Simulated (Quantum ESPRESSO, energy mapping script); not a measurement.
## CrPdO2: J from the energies of magnetic orders

Wanted: the magnetic order of CrPdO2, its couplings and an estimate of its ordering temperature, by PBE+U (4 eV), QE, GBRV.

Main program and level: Quantum ESPRESSO 7.5; PBE with U = 4 eV on Cr d, ortho-atomic projectors; plane waves, U on orthogonalised atomic orbitals unless named otherwise, collinear spin, no spin–orbit coupling.

## 1. The starting structure

The structure is trigonal, space group R-3m (No. 166). The conventional cell has a = 2.944 Å, b = 2.944 Å, c = 18.058 Å, α = 90.00°, β = 90.00°, γ = 120.00°. Nearest to Cr lie 6 O at 1.97 Å. Pd has 2 O at 2.01 Å nearest. Nearest to O lie 3 Cr at 1.97 Å and 1 Pd at 2.01 Å. Farther neighbours and most contacts between anions are not listed.

The cell comes from a database of computed structures, and need not be the one that the compound takes in experiment.

The U corrects the self-interaction that lets semilocal functionals spread d and f electrons too far. Its value here is typed, not computed. These runs use Quantum ESPRESSO.

## 2. Parallel start in cell A (8 atoms)

The parallel order is the zero of energy for this cell and mesh.

The potential files are GBRV's for PBE; pw.x takes the functional from them.

File pw.in:

```
&control
  calculation = 'scf'
  prefix = 'pw'
  outdir = './tmp/'
  pseudo_dir = './pseudo/'
  verbosity = 'low'
/
&system
  ibrav = 0
  nat = 8
  ntyp = 3
  ecutwfc = 45
  ecutrho = 360
  nbnd = 64
  occupations = 'smearing'
  smearing = 'fd'
  degauss = 0.00367493
  nspin = 2
  starting_magnetization(1) = 0.2143
/
&electrons
  conv_thr = 2.0e-08
  electron_maxstep = 120
  mixing_beta = 0.3
  mixing_mode = 'plain'
/
ATOMIC_SPECIES
  Cr 51.9961 Cr.upf
  Pd 106.4200 Pd.upf
  O 15.9990 O.upf
CELL_PARAMETERS angstrom
  -1.47205629 2.54967629 0.00000000
  -4.41616887 -2.54967629 0.00000000
  1.47205629 0.84989209 6.01939764
ATOMIC_POSITIONS crystal
  Cr 0.50000000 0.00000000 0.50000000
  Cr 0.00000000 0.50000000 0.50000000
  Pd 0.50000000 0.50000000 0.00000000
  Pd 0.00000000 0.00000000 0.00000000
  O 0.50000000 0.38867409 0.66602227
  O 0.00000000 0.88867409 0.66602227
  O 0.50000000 0.61132591 0.33397773
  O 0.00000000 0.11132591 0.33397773
K_POINTS automatic
  10 6 5 0 0 0
HUBBARD {ortho-atomic}
U Cr-3d 4
```

Started as:

```
> OMP_NUM_THREADS=1 mpirun -n 8 pw.x -nk 8 -in pw.in > pw.out
```

The log of the run:

```text
Program PWSCF v.7.5 starts
[...]
unit-cell volume          =     609.8445 (a.u.)^3
     number of atoms/cell      =            8
[...]
number of electrons       =        84.00
     number of Kohn-Sham states=           64
     kinetic-energy cutoff     =      45.0000  Ry
     charge density cutoff     =     360.0000  Ry
     scf convergence threshold =      2.0E-08
[...]
Exchange-correlation= SLA  PW   PBE  PBE
[...]
Hubbard projectors: ortho-atomic
     Hubbard parameters of DFT+U (Dudarev formulation) in eV:
[...]
atomic species   magnetization
[...]
4 Sym. Ops., with inversion, found
[...]
number of k points=    96  Fermi-Dirac smearing, width (Ry)=  0.0037
[...]
Number of occupied Hubbard levels =    6.8000
     Atomic wfc used for Hubbard projectors are orthogonalized
[...]
iteration #  1     ecut=    45.00 Ry     beta= 0.30
[...]
Number of occupied Hubbard levels =   14.5149
[...]
total energy              =    -853.22205480 Ry
     estimated scf accuracy    <      57.73556955 Ry
     total magnetization       =     5.46 Bohr mag/cell
     absolute magnetization    =     5.69 Bohr mag/cell
     iteration #  2     ecut=    45.00 Ry     beta= 0.30
[...]
total energy              =    -872.93551211 Ry
     estimated scf accuracy    <     111.06142144 Ry
     total magnetization       =     0.43 Bohr mag/cell
     absolute magnetization    =     0.56 Bohr mag/cell
     iteration #  3     ecut=    45.00 Ry     beta= 0.30
[...]
total energy              =    -877.45818322 Ry
     estimated scf accuracy    <      25.41398080 Ry
     total magnetization       =     0.15 Bohr mag/cell
     absolute magnetization    =     1.45 Bohr mag/cell
     iteration #  4     ecut=    45.00 Ry     beta= 0.30
[...]
total energy              =    -877.17956622 Ry
     estimated scf accuracy    <       6.96906346 Ry
     total magnetization       =     3.79 Bohr mag/cell
     absolute magnetization    =     4.54 Bohr mag/cell
     iteration #  5     ecut=    45.00 Ry     beta= 0.30
[...]
total energy              =    -876.94817731 Ry
     estimated scf accuracy    <       2.61417254 Ry
     total magnetization       =     4.00 Bohr mag/cell
     absolute magnetization    =     5.29 Bohr mag/cell
     iteration #  6     ecut=    45.00 Ry     beta= 0.30
[...]
total energy              =    -877.37299564 Ry
     estimated scf accuracy    <       0.50237814 Ry
     total magnetization       =     5.90 Bohr mag/cell
     absolute magnetization    =     6.82 Bohr mag/cell
     iteration #  7     ecut=    45.00 Ry     beta= 0.30
[...]
total energy              =    -877.44928274 Ry
     estimated scf accuracy    <       0.13720537 Ry
     total magnetization       =     5.89 Bohr mag/cell
     absolute magnetization    =     6.69 Bohr mag/cell
     iteration #  8     ecut=    45.00 Ry     beta= 0.30
[...]
total energy              =    -877.52245160 Ry
     estimated scf accuracy    <       0.14182855 Ry
     total magnetization       =     5.82 Bohr mag/cell
     absolute magnetization    =     6.40 Bohr mag/cell
     iteration #  9     ecut=    45.00 Ry     beta= 0.30
[...]
total energy              =    -877.48534063 Ry
     estimated scf accuracy    <       0.19415599 Ry
     total magnetization       =     5.81 Bohr mag/cell
     absolute magnetization    =     6.34 Bohr mag/cell
     iteration # 10     ecut=    45.00 Ry     beta= 0.30
[...]
total energy              =    -877.49784756 Ry
     estimated scf accuracy    <       0.01759789 Ry
     total magnetization       =     5.89 Bohr mag/cell
     absolute magnetization    =     6.43 Bohr mag/cell
[...]
total energy              =    -877.49891305 Ry
[...]
iteration # 15     ecut=    45.00 Ry     beta= 0.30
[...]
total energy              =    -877.49896969 Ry
     estimated scf accuracy    <       0.00000773 Ry
     total magnetization       =     5.90 Bohr mag/cell
     absolute magnetization    =     6.37 Bohr mag/cell
     iteration # 16     ecut=    45.00 Ry     beta= 0.30
[...]
total energy              =    -877.49897091 Ry
     estimated scf accuracy    <       0.00000236 Ry
     total magnetization       =     5.90 Bohr mag/cell
     absolute magnetization    =     6.37 Bohr mag/cell
     iteration # 17     ecut=    45.00 Ry     beta= 0.30
[...]
total energy              =    -877.49897160 Ry
     estimated scf accuracy    <       0.00000025 Ry
     total magnetization       =     5.90 Bohr mag/cell
     absolute magnetization    =     6.36 Bohr mag/cell
     iteration # 18     ecut=    45.00 Ry     beta= 0.30
[...]
total energy              =    -877.49897177 Ry
     estimated scf accuracy    <       0.00000005 Ry
     total magnetization       =     5.90 Bohr mag/cell
     absolute magnetization    =     6.36 Bohr mag/cell
     iteration # 19     ecut=    45.00 Ry     beta= 0.30
[...]
Magnetic moment per site  (integrated on atomic sphere of radius R)
     atom   1 (R=0.276)  charge= 10.8813  magn=  2.4847
     atom   2 (R=0.276)  charge= 10.8813  magn=  2.4847
     atom   3 (R=0.282)  charge= 11.9974  magn= -0.0169
     atom   4 (R=0.282)  charge= 11.9974  magn= -0.0169
     atom   5 (R=0.276)  charge=  5.5043  magn= -0.0323
     atom   6 (R=0.276)  charge=  5.5044  magn= -0.0323
     atom   7 (R=0.276)  charge=  5.5043  magn= -0.0323
     atom   8 (R=0.276)  charge=  5.5044  magn= -0.0323
     End of self-consistent calculation
     =================== HUBBARD OCCUPATIONS ===================
     ------------------------ ATOM    1 ------------------------
     Tr[ns(  1)] (up, down, total) =   3.58622  0.55802  4.14424
     Atomic magnetic moment for atom   1 =   3.02819
     SPIN  1
     eigenvalues:
       0.313  0.313  0.987  0.987  0.988
     eigenvectors (columns):
       0.000  0.000  0.000  0.005 -1.000
      -0.692  0.400 -0.301 -0.520 -0.002
      -0.400 -0.692  0.520 -0.301 -0.001
      -0.300 -0.520 -0.692  0.400  0.002
      -0.520  0.301  0.400  0.692  0.003
     occupation matrix ns (before diag.):
       0.988  0.000  0.000  0.000  0.000
       0.000  0.556 -0.000 -0.000 -0.324
       0.000 -0.000  0.556 -0.324 -0.000
       0.000 -0.000 -0.324  0.743  0.000
[...]
SPIN  2
     eigenvalues:
[...]
eigenvectors (columns):
[...]
occupation matrix ns (before diag.):
[...]
------------------------ ATOM    2 ------------------------
     Tr[ns(  2)] (up, down, total) =   3.58622  0.55803  4.14425
     Atomic magnetic moment for atom   2 =   3.02819
     SPIN  1
     eigenvalues:
[...]
eigenvectors (columns):
[...]
occupation matrix ns (before diag.):
[...]
SPIN  2
     eigenvalues:
[...]
eigenvectors (columns):
[...]
occupation matrix ns (before diag.):
       0.043  0.000  0.000 -0.000 -0.000
       0.000  0.144 -0.000 -0.000  0.070
       0.000 -0.000  0.144  0.070 -0.000
      -0.000 -0.000  0.070  0.114 -0.000
      -0.000  0.070 -0.000 -0.000  0.114
     Number of occupied Hubbard levels =    8.2885
     Number of k-points >= 100: set verbosity='high' to print the bands.
     the Fermi energy is    13.2353 ev
!    total energy              =    -877.49897183 Ry
     estimated scf accuracy    <          7.8E-09 Ry
     smearing contrib. (-TS)   =      -0.00095881 Ry
     internal energy E=F+TS    =    -877.49801302 Ry
     The total energy is F=E-TS. E is the sum of the following terms:
     one-electron contribution =    -319.05713295 Ry
     hartree contribution      =     212.08752346 Ry
     xc contribution           =    -137.18035791 Ry
     ewald contribution        =    -633.62375290 Ry
     Hubbard energy            =       0.27570728 Ry
     total magnetization       =     5.90 Bohr mag/cell
     absolute magnetization    =     6.36 Bohr mag/cell
     convergence has been achieved in  19 iterations
=------------------------------------------------------------------------------=
   JOB DONE.
=------------------------------------------------------------------------------=
```

Run time: 2.5 min. Hardware: 8 MPI ranks of Arm Neoverse V2, shared host; peak memory 1.7 GiB; 20 min of CPU time.

Spin moment in the sphere by atom:

```csv
atom,spin moment in the sphere (μB)
Cr1,2.48
Cr2,2.48
Pd3,-0.02
Pd4,-0.02
O5,-0.03
O6,-0.03
O7,-0.03
O8,-0.03
```

The run ends ferromagnetic.

## 3. Compensated +− start in cell A (8 atoms)

This order reverses 4 of the 6 neighbours at 2.94 Å and 4 of the 6 neighbours at 6.25 Å, counted for an average magnetic atom.

Edit pw.in of step 2 so:

```diff
@@ -10,6 +10,6 @@
   nat = 8
-  ntyp = 3
+  ntyp = 4
   ecutwfc = 45
   ecutrho = 360
-  nbnd = 64
+  nbnd = 61
   occupations = 'smearing'
@@ -19,2 +19,3 @@
   starting_magnetization(1) = 0.2143
+  starting_magnetization(2) = -0.2143
 /
@@ -27,3 +28,4 @@
 ATOMIC_SPECIES
-  Cr 51.9961 Cr.upf
+  Cr1 51.9961 Cr.upf
+  Cr2 51.9961 Cr.upf
   Pd 106.4200 Pd.upf
@@ -35,4 +37,4 @@
 ATOMIC_POSITIONS crystal
-  Cr 0.50000000 0.00000000 0.50000000
-  Cr 0.00000000 0.50000000 0.50000000
+  Cr1 0.50000000 0.00000000 0.50000000
+  Cr2 0.00000000 0.50000000 0.50000000
   Pd 0.50000000 0.50000000 0.00000000
@@ -46,2 +48,3 @@
 HUBBARD {ortho-atomic}
-U Cr-3d 4
+U Cr1-3d 4
+U Cr2-3d 4
```

The log of the run:

```text
[banner, memory and clock lines left out]
Program PWSCF v.7.5 starts
[...]
unit-cell volume          =     609.8445 (a.u.)^3
     number of atoms/cell      =            8
[...]
number of electrons       =        84.00
     number of Kohn-Sham states=           61
     kinetic-energy cutoff     =      45.0000  Ry
     charge density cutoff     =     360.0000  Ry
     scf convergence threshold =      2.0E-08
[...]
Exchange-correlation= SLA  PW   PBE  PBE
[...]
Hubbard projectors: ortho-atomic
     Hubbard parameters of DFT+U (Dudarev formulation) in eV:
[...]
atomic species   magnetization
[...]
4 Sym. Ops., with inversion, found
[...]
number of k points=    96  Fermi-Dirac smearing, width (Ry)=  0.0037
[...]
Number of occupied Hubbard levels =    6.8000
     Atomic wfc used for Hubbard projectors are orthogonalized
[...]
iteration #  1     ecut=    45.00 Ry     beta= 0.30
[...]
Number of occupied Hubbard levels =   14.9026
[...]
total energy              =    -851.53382502 Ry
     estimated scf accuracy    <      61.32298894 Ry
     total magnetization       =    -0.00 Bohr mag/cell
     absolute magnetization    =     5.22 Bohr mag/cell
     iteration #  2     ecut=    45.00 Ry     beta= 0.30
[...]
total energy              =    -872.63904527 Ry
     estimated scf accuracy    <     119.63713286 Ry
     total magnetization       =     0.00 Bohr mag/cell
     absolute magnetization    =     0.46 Bohr mag/cell
     iteration #  3     ecut=    45.00 Ry     beta= 0.30
[...]
total energy              =    -877.85768040 Ry
     estimated scf accuracy    <      27.62555018 Ry
     total magnetization       =     0.00 Bohr mag/cell
     absolute magnetization    =     0.90 Bohr mag/cell
[...]
total energy              =    -877.49978072 Ry
[...]
iteration # 20     ecut=    45.00 Ry     beta= 0.30
[...]
total energy              =    -877.49978079 Ry
     estimated scf accuracy    <       0.00000002 Ry
     total magnetization       =     0.00 Bohr mag/cell
     absolute magnetization    =     6.32 Bohr mag/cell
     iteration # 21     ecut=    45.00 Ry     beta= 0.30
[...]
Magnetic moment per site  (integrated on atomic sphere of radius R)
     atom   1 (R=0.276)  charge= 10.8774  magn=  2.4585
     atom   2 (R=0.276)  charge= 10.8774  magn= -2.4585
     atom   3 (R=0.282)  charge= 11.9975  magn= -0.0062
[...]
atom   7 (R=0.276)  charge=  5.5047  magn=  0.0081
     atom   8 (R=0.276)  charge=  5.5047  magn= -0.0081
     End of self-consistent calculation
     =================== HUBBARD OCCUPATIONS ===================
     ------------------------ ATOM    1 ------------------------
     Tr[ns(  1)] (up, down, total) =   3.57185  0.57089  4.14275
     Atomic magnetic moment for atom   1 =   3.00096
     SPIN  1
     eigenvalues:
       0.302  0.313  0.985  0.985  0.987
     eigenvectors (columns):
      -0.000 -0.008  0.000  0.989  0.146
      -0.395  0.689 -0.306  0.082 -0.518
[...]
occupation matrix ns (before diag.):
[...]
SPIN  2
     eigenvalues:
[...]
eigenvectors (columns):
[...]
occupation matrix ns (before diag.):
[...]
------------------------ ATOM    2 ------------------------
     Tr[ns(  2)] (up, down, total) =   0.57090  3.57186  4.14276
     Atomic magnetic moment for atom   2 =  -3.00096
     SPIN  1
     eigenvalues:
[...]
eigenvectors (columns):
[...]
occupation matrix ns (before diag.):
[...]
SPIN  2
     eigenvalues:
[...]
eigenvectors (columns):
[...]
occupation matrix ns (before diag.):
[...]
0.002  0.003 -0.329  0.732  0.005
       0.003 -0.326  0.003  0.005  0.737
     Number of occupied Hubbard levels =    8.2855
     Number of k-points >= 100: set verbosity='high' to print the bands.
     the Fermi energy is    13.2470 ev
!    total energy              =    -877.49978082 Ry
     estimated scf accuracy    <          5.9E-09 Ry
     smearing contrib. (-TS)   =      -0.00092933 Ry
     internal energy E=F+TS    =    -877.49885149 Ry
     The total energy is F=E-TS. E is the sum of the following terms:
     one-electron contribution =    -318.99798517 Ry
     hartree contribution      =     212.01284066 Ry
     xc contribution           =    -137.16802106 Ry
     ewald contribution        =    -633.62375290 Ry
     Hubbard energy            =       0.27806698 Ry
     total magnetization       =     0.00 Bohr mag/cell
     absolute magnetization    =     6.32 Bohr mag/cell
     convergence has been achieved in  21 iterations
```

Run time: 2.6 min. Hardware: 8 MPI ranks; peak memory 1.7 GiB; 21 min of CPU time.

Spin moment in the sphere by atom:

```csv
atom,spin moment in the sphere (μB)
Cr1,2.46
Cr2,-2.46
Pd3,-0.01
Pd4,0.01
O5,0.01
O6,-0.01
O7,0.01
O8,-0.01
```

The run ends antiferromagnetic, 5.60 meV a magnetic atom below the parallel order of its cell (energies taken at zero occupation width, not the printed F).

## 4. Parallel start in cell B (8 atoms)

A new cell needs its own zero of energy.

This run holds the same structure in another cell (α 105.8 → 97.8°, β 90.0 → 103.6°).

File pw.in:

```
&control
  calculation = 'scf'
  prefix = 'pw'
  outdir = './tmp/'
  pseudo_dir = './pseudo/'
  verbosity = 'low'
/
&system
  ibrav = 0
  nat = 8
  ntyp = 3
  ecutwfc = 45
  ecutrho = 360
  nbnd = 64
  occupations = 'smearing'
  smearing = 'fd'
  degauss = 0.00367493
  nspin = 2
  starting_magnetization(1) = 0.2143
/
&electrons
  conv_thr = 2.0e-08
  electron_maxstep = 120
  mixing_beta = 0.3
  mixing_mode = 'plain'
/
ATOMIC_SPECIES
  Cr 51.9961 Cr.upf
  Pd 106.4200 Pd.upf
  O 15.9990 O.upf
CELL_PARAMETERS angstrom
  -2.94411258 0.00000000 0.00000000
  0.00000000 5.09935257 0.00000000
  1.47205629 -0.84989209 -6.01939764
ATOMIC_POSITIONS crystal
  Cr 0.25000000 0.75000000 0.50000000
  Cr 0.75000000 0.25000000 0.50000000
  Pd 0.00000000 0.00000000 0.00000000
  Pd 0.50000000 0.50000000 0.00000000
  O 0.66698886 0.55566295 0.33397773
  O 0.16698886 0.05566296 0.33397773
  O 0.83301114 0.94433705 0.66602227
  O 0.33301114 0.44433704 0.66602227
K_POINTS automatic
  10 6 10 0 0 0
HUBBARD {ortho-atomic}
U Cr-3d 4
```

The log of the run:

```text
[banner, memory and clock lines left out]
Program PWSCF v.7.5 starts
[...]
unit-cell volume          =     609.8445 (a.u.)^3
     number of atoms/cell      =            8
[...]
number of electrons       =        84.00
     number of Kohn-Sham states=           64
     kinetic-energy cutoff     =      45.0000  Ry
     charge density cutoff     =     360.0000  Ry
[...]
The total energy is F=E-TS. E is the sum of the following terms:
     one-electron contribution =    -319.05720358 Ry
     hartree contribution      =     212.08766576 Ry
     xc contribution           =    -137.18042129 Ry
     ewald contribution        =    -633.62375331 Ry
     Hubbard energy            =       0.27570598 Ry
     total magnetization       =     5.90 Bohr mag/cell
     absolute magnetization    =     6.36 Bohr mag/cell
     convergence has been achieved in  19 iterations
[key lines of the parts left out:]
!    total energy              =    -877.49897030 Ry
the Fermi energy is    13.2348 ev
```

Wall time 4.6 min (8 MPI ranks); peak memory 2.2 GiB; 36 min of CPU time.

The run ends ferromagnetic. For each magnetic atom its energy differs from the parallel run of the first cell by 0.03 meV, an error that one common reference would have brought in.

## 5. Order 4: compensated +−, cell B of 8 atoms

This order reverses 4 of the 6 neighbours at 2.94 Å and 2 of the 6 neighbours at 6.25 Å, counted for an average magnetic atom.

Edit pw.in of step 4 so:

```diff
@@ -10,6 +10,6 @@
   nat = 8
-  ntyp = 3
+  ntyp = 4
   ecutwfc = 45
   ecutrho = 360
-  nbnd = 64
+  nbnd = 61
   occupations = 'smearing'
@@ -19,2 +19,3 @@
   starting_magnetization(1) = 0.2143
+  starting_magnetization(2) = -0.2143
 /
@@ -27,3 +28,4 @@
 ATOMIC_SPECIES
-  Cr 51.9961 Cr.upf
+  Cr1 51.9961 Cr.upf
+  Cr2 51.9961 Cr.upf
   Pd 106.4200 Pd.upf
@@ -35,4 +37,4 @@
 ATOMIC_POSITIONS crystal
-  Cr 0.25000000 0.75000000 0.50000000
-  Cr 0.75000000 0.25000000 0.50000000
+  Cr1 0.25000000 0.75000000 0.50000000
+  Cr2 0.75000000 0.25000000 0.50000000
   Pd 0.00000000 0.00000000 0.00000000
@@ -46,2 +48,3 @@
 HUBBARD {ortho-atomic}
-U Cr-3d 4
+U Cr1-3d 4
+U Cr2-3d 4
```

The log of the run:

```text
[banner, memory and clock lines left out]
Program PWSCF v.7.5 starts
[...]
unit-cell volume          =     609.8445 (a.u.)^3
     number of atoms/cell      =            8
[...]
number of electrons       =        84.00
     number of Kohn-Sham states=           61
     kinetic-energy cutoff     =      45.0000  Ry
     charge density cutoff     =     360.0000  Ry
[...]
The total energy is F=E-TS. E is the sum of the following terms:
     one-electron contribution =    -318.99598139 Ry
     hartree contribution      =     212.00893541 Ry
     xc contribution           =    -137.16663985 Ry
     ewald contribution        =    -633.62375331 Ry
     Hubbard energy            =       0.27842619 Ry
     total magnetization       =     0.00 Bohr mag/cell
     absolute magnetization    =     6.27 Bohr mag/cell
     convergence has been achieved in  20 iterations
[key lines of the parts left out:]
!    total energy              =    -877.49994929 Ry
the Fermi energy is    13.2491 ev
```

It took 4.5 min on 8 MPI ranks; peak memory 2.2 GiB; 36 min of CPU time.

The run ends antiferromagnetic, 6.75 meV a magnetic atom below the parallel order of its cell (energies taken at zero occupation width, not the printed F).

(Part 1 of 2 ends here.)

[Logs and program files are shortened in this print: banners, set-up blocks, solver, clock and traceback lines can be left out without a mark of their own.]

[Logs are printed without paths, hosts, clocks, repeated set-up lines and the standing remarks that a program may print on its own settings, such as how far it seeks lower states.]

[Hosts, paths, dates, database ids (printed as entryN), source tags and the programs' standing remarks are cut or masked in the printed files.]

[Where a cell is said to come from a database of computed structures, the database is the Materials Project.]
